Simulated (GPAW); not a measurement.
The O K edge of atom 3 in PbO (Litharge, P4/nmm), with 4 Pb at 2.33 Å (tetrahedral, site symmetry -4m2), was computed in 2 ways: full core hole (charged cell) and no core hole. Program and functional: GPAW, LDA, without spin-orbit coupling, Gaussian full width 0.9 eV up to 4 eV, rising linearly to 3.5 eV at 25 eV; cells of 4 and 8 atoms (the run without a hole in the smaller).

Each run is counted from its own lowest empty level or Fermi level and scaled to a mean of 1 over its first 20 eV.

```tsv
E (eV)	run 1	run 2
-2.00	0.00	0.00
-1.25	0.00	0.00
-0.50	0.00	0.00
0.25	0.10	0.05
1.00	1.11	0.59
1.75	2.43	2.22
2.50	1.27	2.10
3.25	1.02	1.13
4.00	1.57	1.34
4.75	1.64	1.37
5.50	2.17	2.06
6.25	1.63	2.52
7.00	0.60	1.31
7.75	0.37	0.68
8.50	0.37	0.47
9.25	0.34	0.34
10.00	0.38	0.30
10.75	0.62	0.50
11.50	0.86	0.73
12.25	0.94	0.78
13.00	0.96	0.74
13.75	1.12	0.80
14.50	1.33	0.99
15.25	1.37	1.16
16.00	1.21	1.18
16.75	0.94	1.01
17.50	0.69	0.76
18.25	0.54	0.55
19.00	0.52	0.47
19.75	0.59	0.48
20.50	0.66	0.53
21.25	0.71	0.56
22.00	0.75	0.58
22.75	0.79	0.59
23.50	0.84	0.62
24.25	0.89	0.65
25.00	0.95	0.69
25.75	1.03	0.74
26.50	1.12	0.81
27.25	1.20	0.89
28.00	1.22	0.94
28.75	1.18	0.96
29.50	1.09	0.94
30.25	0.99	0.90
31.00	0.91	0.84
31.75	0.85	0.78
```

The database entry behind the starting cell differs from later determinations by our own check (an axis about 0.4 % long against later determinations), so it need not match the best structure at ambient conditions.

Q: Which run is which?

Run 1: full core hole (charged cell) (area from −2 to 6 eV 8.7, main maxima 1.7 eV (2.43), 4.3 eV (1.72), 5.6 eV (2.20) and 15.0 eV (1.38)). Run 2: no core hole (area from −2 to 6 eV 8.5, main maxima 2.1 eV (2.65), 4.3 eV (1.44), 6.1 eV (2.60) and 15.7 eV (1.20)). With each curve scaled to its own mean, the area from −2 to 6 eV with the hole is 8.7 against 8.5, and the centre of weight from −1 to 20 eV moves by +0.3 eV (first and strongest maxima below 20 eV: 2.1 eV (2.65), 4.3 eV (1.44) and 6.1 eV (2.60) without the hole, 1.7 eV (2.43), 4.3 eV (1.72) and 5.6 eV (2.20) with it); the shape changes all the same, by 29 % r.m.s.

What the underlying runs cost (GPAW, LDA, PbO, cutoff 500 eV), all on 4 MPI ranks of Intel Xeon 6975P-C (Granite Rapids), shared host:

| run | atoms | k-mesh | spectrum's k-mesh | empty bands | core hole | wall time |
| --- | --- | --- | --- | --- | --- | --- |
| SCF | 4 | 6×6×5 | – | – | – | 7.2 s |
| core-level spectrum | 4 | 6×6×5 | 6×6×5 | 51 | – | 14 s |
| core-level spectrum | 8 | 4×4×4 | 5×5×5 | 98 | FCH | 61 s |

[Banner, clock and machine lines of the logs are left out without a mark of their own.]

[Logs are printed without paths, hosts, clocks, repeated set-up lines and the standing remarks that a program may print on its own settings, such as how far it seeks lower states.]

[Hosts, paths, dates, database ids (printed as entryN), source tags and the programs' standing remarks are cut or masked in the printed files.]

[Lists of maxima count a maximum above −3 eV only where it reaches 4 % of the highest in the window and stands out from its surroundings by 2 % of it (1.5 % where it reaches 55 %); shoulders and weaker maxima are passed over, and of the rest the first, up to two pre-edge ones and the few strongest are named.]
